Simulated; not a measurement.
# Angle-resolved view of bilayer VO2F, part 4 of 5

How far below the vacuum do the levels of bilayer VO2F lie, and where along the normal do they sit?

DFT, LDA+U, plane-wave PAW, default files, scalar-relativistic (the session's first sound run).

So far, ionisation potential, upper face (eV): step 3 (relaxation) 8.87.

## (4) Layer-resolved bands, DOS and potential (continued)

Shapes are the site's partial DOS without matrix elements, which overweights lines from ligand s bands. Intensity against emission energy less the core level's binding energy, zero at the valence-band maximum; read off at these points; 7 of 9 lines; values in % of the unpolarised maximum:

| emission energy less the core level's binding energy (eV) | F K | F K, E along x | F K, E along y | F K, E along z | O K | O K, E along x | O K, E along y |
| --- | --- | --- | --- | --- | --- | --- | --- |
| -24.0 | 0.119 | 0.0746 | 0.0761 | 0.207 | 0.0952 | 0.0879 | 0.0994 |
| -23.0 | 0.184 | 0.0844 | 0.0890 | 0.379 | 0.125 | 0.103 | 0.134 |
| -22.0 | 0.236 | 0.0952 | 0.103 | 0.510 | 0.148 | 0.119 | 0.158 |
| -21.0 | 0.222 | 0.106 | 0.113 | 0.447 | 0.153 | 0.133 | 0.161 |
| -20.0 | 0.174 | 0.117 | 0.123 | 0.282 | 0.165 | 0.152 | 0.172 |
| -19.0 | 0.169 | 0.132 | 0.143 | 0.232 | 0.223 | 0.196 | 0.230 |
| -18.0 | 0.197 | 0.153 | 0.185 | 0.253 | 0.374 | 0.302 | 0.391 |
| -17.0 | 0.251 | 0.179 | 0.268 | 0.306 | 0.518 | 0.412 | 0.620 |
| -16.0 | 0.281 | 0.211 | 0.307 | 0.325 | 0.484 | 0.405 | 0.639 |
| -15.0 | 0.291 | 0.249 | 0.292 | 0.332 | 0.367 | 0.343 | 0.459 |
| -14.0 | 0.329 | 0.299 | 0.307 | 0.380 | 0.344 | 0.358 | 0.376 |
| -13.0 | 0.402 | 0.371 | 0.366 | 0.469 | 0.392 | 0.427 | 0.410 |
| -12.0 | 0.514 | 0.473 | 0.462 | 0.606 | 0.484 | 0.539 | 0.500 |
| -11.0 | 0.686 | 0.626 | 0.609 | 0.822 | 0.631 | 0.714 | 0.650 |
| -10.0 | 0.969 | 0.871 | 0.847 | 1.19 | 0.872 | 1.00 | 0.903 |
| -9.0 | 1.49 | 1.31 | 1.27 | 1.89 | 1.31 | 1.53 | 1.37 |
| -8.0 | 2.65 | 2.21 | 2.19 | 3.54 | 2.27 | 2.72 | 2.44 |
| -7.0 | 6.67 | 4.96 | 5.21 | 9.84 | 5.70 | 6.88 | 6.79 |
| -6.0 | 35.4 | 23.0 | 23.3 | 60.0 | 29.4 | 40.1 | 33.1 |
| -5.0 | 72.9 | 63.1 | 68.3 | 87.3 | 62.9 | 81.9 | 66.6 |
| -4.3 | 98.5 | 100 | 81.9 | 114 | 83.0 | 102 | 81.2 |
| -4.2 | 99.8 | 104 | 82.3 | 112 | 83.7 | 99.7 | 81.6 |
| -4.0 | 98.1 | 110 | 83.4 | 101 | 83.1 | 92.5 | 81.1 |
| -3.7 | 88.2 | 109 | 84.7 | 70.9 | 81.1 | 80.8 | 78.7 |
| -3.0 | 65.2 | 92.7 | 74.3 | 28.6 | 95.7 | 81.7 | 79.0 |
| -2.0 | 34.1 | 35.7 | 51.8 | 14.7 | 94.8 | 74.0 | 87.6 |
| -1.0 | 17.0 | 9.89 | 33.2 | 7.83 | 65.0 | 48.1 | 77.4 |
| 0.0 | 3.57 | 3.43 | 5.27 | 2.02 | 23.7 | 20.9 | 36.9 |
| 1.0 | 1.42 | 1.44 | 1.74 | 1.08 | 2.83 | 2.52 | 3.35 |

Sums over each group's atoms; left-over states aren't shared out by site. Site centres, by row:

| group | element | shell | occupied states | centre of occupied part (eV) | centre up to the window's top (eV) |
| --- | --- | --- | --- | --- | --- |
| layer 1 | F | 2s | 1.891 | -20.86 | -20.81 |
| layer 1 | F | 2p | 5.38 | -3.395 | -3.159 |
| layer 2 | O | 2s | 1.775 | -15.3 | -15.26 |
| layer 2 | O | 2p | 4.555 | -2.369 | -2.02 |
| layer 2 | V | 4s | 0.3649 | -14.12 | -13.84 |
| layer 2 | V | 3d | 3.237 | -5.005 | -1.859 |
| layer 3 | O | 2s | 1.752 | -15.99 | -15.52 |
| layer 3 | O | 2p | 4.726 | -2.758 | -2.58 |
| middle | F | 2s | 1.891 | -21.96 | -21.78 |
| middle | F | 2p | 5.372 | -4.561 | -4.146 |
| other layers | O | 2s | 3.526 | -16.74 | -16.35 |
| other layers | O | 2p | 9.294 | -3.645 | -2.94 |
| other layers | V | 4s | 0.3618 | -15.09 | -14.49 |
| other layers | V | 3d | 3.238 | -6.088 | -1.449 |

Window up to 3.2 eV. Shell moments, by row:

| element | shell | occupied states an atom | centre of occupied part (eV) | rms width of occupied part (eV) | centre up to the window's top (eV) | rms width up to the window's top (eV) |
| --- | --- | --- | --- | --- | --- | --- |
| F | 2s | 1.891 | -21.41 | 2.941 | -21.3 | 3.364 |
| F | 2p | 5.376 | -3.978 | 1.453 | -3.658 | 1.992 |
| O | 2s | 1.763 | -16.19 | 2.733 | -15.87 | 3.638 |
| O | 2p | 4.644 | -3.106 | 1.719 | -2.632 | 2.274 |
| V | 4s | 0.3633 | -14.6 | 6.414 | -14.17 | 6.882 |
| V | 4p* | 0.3059 | -8.425 | 7.164 | -5.546 | 7.814 |
| V | 3d | 3.237 | -5.547 | 4.41 | -1.622 | 5.1 |

Recipe: projected DOS times atomic cross section and asymmetry factor (linear light, 10° from the polarisation), occupied states only, Fermi edge at 77 K, a Lorentzian width of 0.05 eV growing by 0.08 eV per eV of binding energy, and a resolution of 0.1 eV. Each atom is damped by exp[−depth/(λ cos θ)], θ = 30° from the normal, λ from the universal curve. Curves are cut 10 eV under the photon energy, above any shell that the free atom's threshold puts out of reach, or at the lower edge of the window: 11.2 eV at 21.2 eV, 24.4 eV at 100 eV, 24.4 eV at 900 eV, 24.4 eV at 1486.7 eV and 24.4 eV at 5414.7 eV. A star in tables and legends marks shells that hold the states left over by the projection (0.4 % of the filled ones), a stand-in for orbitals that the files don't project on. Matrix elements of the solid and inelastic losses aren't modelled, nor non-dipole terms, which matter above 3 keV.

How the area divides among the shells (%):

| shell | 21.2 eV | 100 eV | 900 eV | 1486.7 eV | 5414.7 eV |
| --- | --- | --- | --- | --- | --- |
| F 2s | 0.0 | 9.6 | 35.7 | 39.9 | 44.6 |
| F 2p | 27.0 | 35.9 | 9.4 | 5.7 | 1.4 |
| O 2s | 0.0 | 11.2 | 40.5 | 45.1 | 49.2 |
| O 2p | 64.0 | 27.3 | 6.8 | 4.1 | 1.0 |
| V 4s | 0.0 | 0.1 | 0.8 | 1.3 | 3.1 |
| V 3d | 9.0 | 15.8 | 6.5 | 3.8 | 0.6 |

Regions along c: top from 12.8 to 18.6 Å, middle from 9.4 to 12.8 Å. The top region's edge passes close to a layer, so the weights are only a guide.

The largest force component on a free atom is 0.081 eV/Å. The relaxation held a dispersion term that this run leaves out, so the two needn't agree; the term doesn't enter the levels. The starting moments died away, so the state found is non-magnetic.

## (5) Core holes

System of this step: VO2F. The cell holds 32 atoms: 8 F, 16 O and 8 V. Its edges and angles: a = 6.213 Å, b = 7.720 Å, c = 22.500 Å, α = 90.0°, β = 90.0°, γ = 90.0°. It derives from VO2F. How the cell was made: sheets cut from a layered crystal; 2 sheets. Regions: L1, 4 atoms (4 F); L2, 8 atoms (4 V and 4 O); L3, 4 atoms (4 O); mid, 4 atoms (4 F); rest, 12 atoms (8 O and 4 V). Vacuum lies along c.

Core levels are what XPS measures. Each chosen atom gets a core hole in a self-consistent pass of its own, in a cell repeated 2×2×1 to part the hole from its images.

input.yaml reads:

```yaml
crystal:
  lattice:
    - [6.212898127, 0.0, 0.0]
    - [0.0, 7.7203684358, 0.0]
    - [0.0, 0.0, 22.4998047541]
  atoms:
    - { symbol: F, position: [0.0, 0.0802703859, 0.6487779765] }
    - { symbol: F, position: [0.0, 0.5802703859, 0.6487779765] }
    - { symbol: F, position: [0.5, 0.0802703859, 0.6487779765] }
    - { symbol: F, position: [0.5, 0.5802703859, 0.6487779765] }
    - { symbol: O, position: [0.0, 0.3322716623, 0.5737655316] }
    - { symbol: O, position: [0.0, 0.8322716623, 0.5737655316] }
    - { symbol: O, position: [0.5, 0.3322716623, 0.5737655316] }
    - { symbol: O, position: [0.5, 0.8322716623, 0.5737655316] }
    - { symbol: V, position: [0.0, 0.0393208744, 0.5742111887], spin: 2.0 }
    - { symbol: V, position: [0.0, 0.5393208744, 0.5742111887], spin: 2.0 }
    - { symbol: V, position: [0.5, 0.0393208744, 0.5742111887], spin: 2.0 }
    - { symbol: V, position: [0.5, 0.5393208744, 0.5742111887], spin: 2.0 }
    - { symbol: O, position: [0.25, 0.0851546046, 0.5403013555] }
    - { symbol: O, position: [0.25, 0.5851546046, 0.5403013555] }
    - { symbol: O, position: [0.75, 0.0851546046, 0.5403013555] }
    - { symbol: O, position: [0.75, 0.5851546046, 0.5403013555] }
    - { symbol: F, position: [0.25, 0.3356138204, 0.458318564] }
    - { symbol: F, position: [0.25, 0.8356138204, 0.458318564] }
    - { symbol: F, position: [0.75, 0.3356138204, 0.458318564] }
    - { symbol: F, position: [0.75, 0.8356138204, 0.458318564] }
    - { symbol: O, position: [0.25, 0.0858940102, 0.3843936023] }
    - { symbol: O, position: [0.25, 0.5858940102, 0.3843936023] }
    - { symbol: O, position: [0.75, 0.0858940102, 0.3843936023] }
    - { symbol: O, position: [0.75, 0.5858940102, 0.3843936023] }
    - { symbol: V, position: [0.25, 0.2930333351, 0.3839325626], spin: 2.0 }
    - { symbol: V, position: [0.25, 0.7930333351, 0.3839325626], spin: 2.0 }
    - { symbol: V, position: [0.75, 0.2930333351, 0.3839325626], spin: 2.0 }
    - { symbol: V, position: [0.75, 0.7930333351, 0.3839325626], spin: 2.0 }
    - { symbol: O, position: [0.0, 0.3378288216, 0.3497164989] }
    - { symbol: O, position: [0.0, 0.8378288216, 0.3497164989] }
    - { symbol: O, position: [0.5, 0.3378288216, 0.3497164989] }
    - { symbol: O, position: [0.5, 0.8378288216, 0.3497164989] }
magnetization:
  spin_polarized: true
kpoints:
  mp_grid: { grid: [4, 4, 1] }
scf:
  occupations: { method: fermi_dirac, width: 0.02 }
  n_extra_bands: 8
hamiltonian:
  xc: lda
  pseudopotentials: { kind: paw }
  hubbard: [{ species: V, l: d, u_eff: 3.25 }]
output:
  forces: true
  write_potential: true
  volumetric_format: []
  core_levels:
    shells: { O: "1s", F: "1s", V: "2p" }
    counted_from: conduction_bottom
efield:
  axis: 3
  dipole_correction: true
```

Started as:

```
$ dft run input.yaml --threads 4 --pin off --max-ram 8192MiB --backend cpu --events-out ev --progress --plain --runs-dir out
```

Numbers of over 12 decimals in the logs are rounded to 6 here.

What it wrote:

```text
Warning: the band count 136 (scf.n_extra_bands) hosts the net moment |M| = 16.0000 μB (N_el = 256) but caps the reachable moment at 2·n_bands − N_el = 16.0000 μB, below the 168 bands that the automatic rule leaves for it — a moment growing past the seed, or the majority channel's smearing tail, pins there with fewer empty majority states than that count leaves; raise or omit scf.n_extra_bands unless the cap is intended
F: projections on atomic orbitals take those of the free atom [He] 2s2 2p5, of charge +0.00 (hamiltonian.pseudopotentials.projection_atoms); the dataset's partial waves leave at most 1.6e-8 of an orbital's norm unspanned inside its sphere
O: projections on atomic orbitals take those of the free atom [He] 2s2 2p4, of charge +0.00 (hamiltonian.pseudopotentials.projection_atoms); the dataset's partial waves leave at most 1.9e-8 of an orbital's norm unspanned inside its sphere
V: projections on atomic orbitals take those of the free atom [Ne] 3s2 3p6 3d3 4s2, of charge +0.00 (hamiltonian.pseudopotentials.projection_atoms); the dataset's partial waves leave at most 5.8e-7 of an orbital's norm unspanned inside its sphere
scf.n_extra_bands = 8 over 128 filled bands (N_el = 256.0): the run solves 136 bands
Engine: dft, aarch64-unknown-linux-gnu
Pseudopotentials: kind: paw
Pseudopotential: F, paw, valence charge 7, recommended cutoff 420 eV (normal), F.paw
Pseudopotential: O, paw, valence charge 6, recommended cutoff 420 eV (normal), O.paw
Pseudopotential: V, paw, valence charge 13, recommended cutoff 420 eV (normal), V.paw
Functional definition: SPW92
  exchange = slater_x
  correlation = pw_c
Crystal: 32 atoms, lattice volume = 1079.223 Å³
Basis set: ecut = 420 eV, 21091 PW (Γ)
Bands: 136, of which v1, the nominal top of the filled ones, is band 128 counted from 1 (127 counted from 0)
Symmetry: 8 space group operations
k-points: 9 of 16 (time reversal used)
Non-local potential: F, projectors of the file, l = 0: 2, l = 1: 2, l = 2: 1
Non-local potential: O, projectors of the file, l = 0: 2, l = 1: 2, l = 2: 1
Non-local potential: V, projectors of the file, l = 0: 3, l = 1: 2, l = 2: 3, l = 3: 1
PAW form: soft (Blöchl's): semilocal exchange-correlation on the pseudo side does not see the compensation charge
PAW frozen core: F, regenerated for the run's functional, and the local potential with it (the file was generated under x = pbe(κ = 0.804, μ = 0.219515), c = pbe(β = 0.066725))
PAW frozen core: O, regenerated for the run's functional, and the local potential with it (the file was generated under x = pbe(κ = 0.804, μ = 0.219515), c = pbe(β = 0.066725))
[...]
atom  30  O      0.00000000    -0.00243663    -0.02270204
  atom  31  O     -0.00000000    -0.00243663    -0.02270204
  atom  32  O     -0.00000000    -0.00243663    -0.02270204
  max |Σ_I F_I| component: 5.22e-3 eV/Å
--- Band table (eV; the first three rows and the last of 18) ---
  k-point 0 ↑: bands = [... 124 lower, -4.4390, -4.1905, -3.7376, -3.3467, -2.1092, -1.8599, -1.7830, -1.6712, ... 4 higher]
  k-point 1 ↑: bands = [... 124 lower, -4.3733, -4.1491, -3.7983, -3.4986, -2.0115, -1.7703, -1.7233, -1.6914, ... 4 higher]
  k-point 2 ↑: bands = [... 124 lower, -3.9697, -3.9697, -3.9111, -3.9111, -1.8319, -1.8319, -1.7347, -1.7347, ... 4 higher]
  k-point 8 ↓: bands = [... 124 lower, -3.7440, -3.7440, -3.7440, -3.7440, -1.3674, -1.3674, -1.3674, -1.3674, ... 4 higher]
Occupation matrices written to <dir>
--- Core levels from the conduction bottom, as differences alone (as output.core_levels.counted_from types it; a hole's nearest image at 6.2 Å) ---
  atom         alike  shell      binding/eV   shift/eV difference/eV images/eV   SCF
  F 0              4     1s               –     +0.000       677.937         –    81
  O 4              4     1s               –          –             –         –     –
  V 8              4     2p               –          –             –         –     –
  O 12             4     1s               –          –             –         –     –
  F 16             4     1s               –          –             –         –     –
  O 20             4     1s               –          –             –         –     –
  V 24             4     2p               –          –             –         –     –
  O 28             4     1s               –          –             –         –     –
  the dataset of F with a 1s hole: scattering error 0.016 eV (0.001 eV in the local channel); free atom: scalar-relativistic, large and small components
  the dataset of O with a 1s hole: scattering error 0.001 eV (0.001 eV in the local channel); free atom: scalar-relativistic, large and small components
  the dataset of V with a 2p hole: scattering error 0.001 eV; free atom: scalar-relativistic, large and small components
  the two lines of V's 2p: 2p1/2 +4.609 eV and 2p3/2 -2.305 eV off its levels, 1 : 2 in strength
  F 0 1s: filled_band_counts_differ_across_k_points, seeded_moment_not_kept, stability_check_not_made
  O 4 1s: not solved: the run was stopped or passed its maximum of memory
  V 8 2p: not solved: the run was stopped or passed its maximum of memory
  O 12 1s: not solved: the run was stopped or passed its maximum of memory
  F 16 1s: not solved: the run was stopped or passed its maximum of memory
  O 20 1s: not solved: the run was stopped or passed its maximum of memory
  V 24 2p: not solved: the run was stopped or passed its maximum of memory
  O 28 1s: not solved: the run was stopped or passed its maximum of memory
Error: SIGTERM received: cancelled by the caller after 62 completed SCF iterations, in an analysis behind the self-consistent cycle: that cycle's result was reported, and what else the deck asks for behind it is given out only as far as it was finished by then, or is formed of that: a new run makes the rest, from the state that this one saved, where it saved one
[key lines of the parts left out:]
SCF converged after 22 iterations
Magnetization: 0.0000 μB (128.0000 up, 128.0000 down)
Free energy (F): -38100.645154 eV
Fermi energy:    -2.680176 eV
Dipole field:    D = -0.105409 V/Å  (p = -0.628677 e·Å, saw-weighted, corrected)
Work function:   Φ+ = 8.2845 eV   Φ− = 5.9128 eV
```

It took 43 min on 4 threads of Arm Neoverse V1, shared host; peak memory 7.1 GiB.

The run was cut off at the time limit after its SCF loop had closed; no result of it is taken.

The program's message: “Error: SIGTERM received: cancelled by the caller after 62 completed SCF iterations, in an analysis behind the self-consistent cycle: that cycle's result was reported, and what else the deck asks for b …”

(Continued in part 5 of 5.)

[Logs are printed without paths, hosts, clocks, repeated set-up lines and the standing remarks that a program may print on its own settings, such as how far it seeks lower states.]

[Hosts, paths, dates, database ids (printed as entryN), source tags and the programs' standing remarks are cut or masked in the printed files.]

[Maps of the electrostatic potential energy from the program leave out the sawtooth potential of an applied field or a dipole correction, so their vacuum need not be flat; work functions include it.]
